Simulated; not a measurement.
In doubt: masses and optical values from hybrid runs of this build are listed as unsure (in some of the runs), which bears on the screening that GW takes from such a start.

Two G0W0 runs on Nb2Sn2O7 (Fd-3m).

```xyz
22
Lattice="0.0000 5.3803 5.3803 5.3803 0.0000 5.3803 5.3803 5.3803 0.0000" Properties=species:S:1:pos:R:3 pbc="T T T"
Nb    1.3451    1.3451    1.3451
Nb    1.3451    4.0352    4.0352
Nb    4.0352    4.0352    1.3451
Nb    4.0352    1.3451    4.0352
Sn    4.0352    4.0352    6.7254
Sn    6.7254    6.7254    6.7254
Sn    6.7254    4.0352    4.0352
Sn    4.0352    6.7254    4.0352
O     2.6901    0.6564    2.6901
O     2.6901    2.6901    0.6564
O     5.3803    8.7269    5.3803
O     4.7239    2.6901    2.6901
O     5.3803    2.0337    5.3803
O     0.6564    2.6901    2.6901
O     5.3803    5.3803    2.0337
O     8.7269    5.3803    5.3803
O     8.0704    8.0704    8.0704
O     2.0337    5.3803    5.3803
O     2.6901    2.6901    4.7239
O     5.3803    5.3803    8.7269
O     5.3803    5.3803    5.3803
O     2.6901    4.7239    2.6901
```

The cell and positions are those that the Materials Project relaxed with its own functionals (PBE, PBE+U or r2SCAN), kept fixed. PAW set soft_2, made with PBE.

The first (start LDA, 2×2×2 mesh, 432 empty bands, screening to 72 eV, plasmon pole; 1 × NVIDIA GB200 (shared by 2 runs) with 24 threads of Arm Neoverse V2, shared host) gave, on its mesh: starting gap 0.88 eV, G0W0 gap 1.73 eV, RPA ε∞ (mean) 14.51, 3.1 s.

**Question.** The second changes start from LDA to PBE0 and frequency model from plasmon pole to contour deformation. What does it give?

It gave: starting gap 2.19 eV, G0W0 gap 1.94 eV, RPA ε∞ (mean) 6.70, 17 s. The G0W0 gap moves by +0.21 eV, +1.31 eV from the start and −1.09 eV from the correction. Σc changes by −0.35 eV at the valence top and +0.29 eV at the conduction bottom, and Σx − Vxc between them by −1.74 eV.

Limits: not at the basis limit; no spin-orbit coupling; coarse k mesh.

[Paths, hosts, dates, memory and timing lines, banners, echoed tables and standing remarks are left out of the program output.]

[Logs are printed without paths, hosts, clocks, repeated set-up lines and the standing remarks that a program may print on its own settings, such as how far it seeks lower states.]

[Runs of the session that timed out or met a known fault of the program may be left out.]

[Cells called generated may have been cut or substituted from an entry of the Crystallography Open Database or the Materials Project.]

[Hosts, paths, dates, database ids (printed as entryN), source tags and the programs' standing remarks are cut or masked in the printed files.]
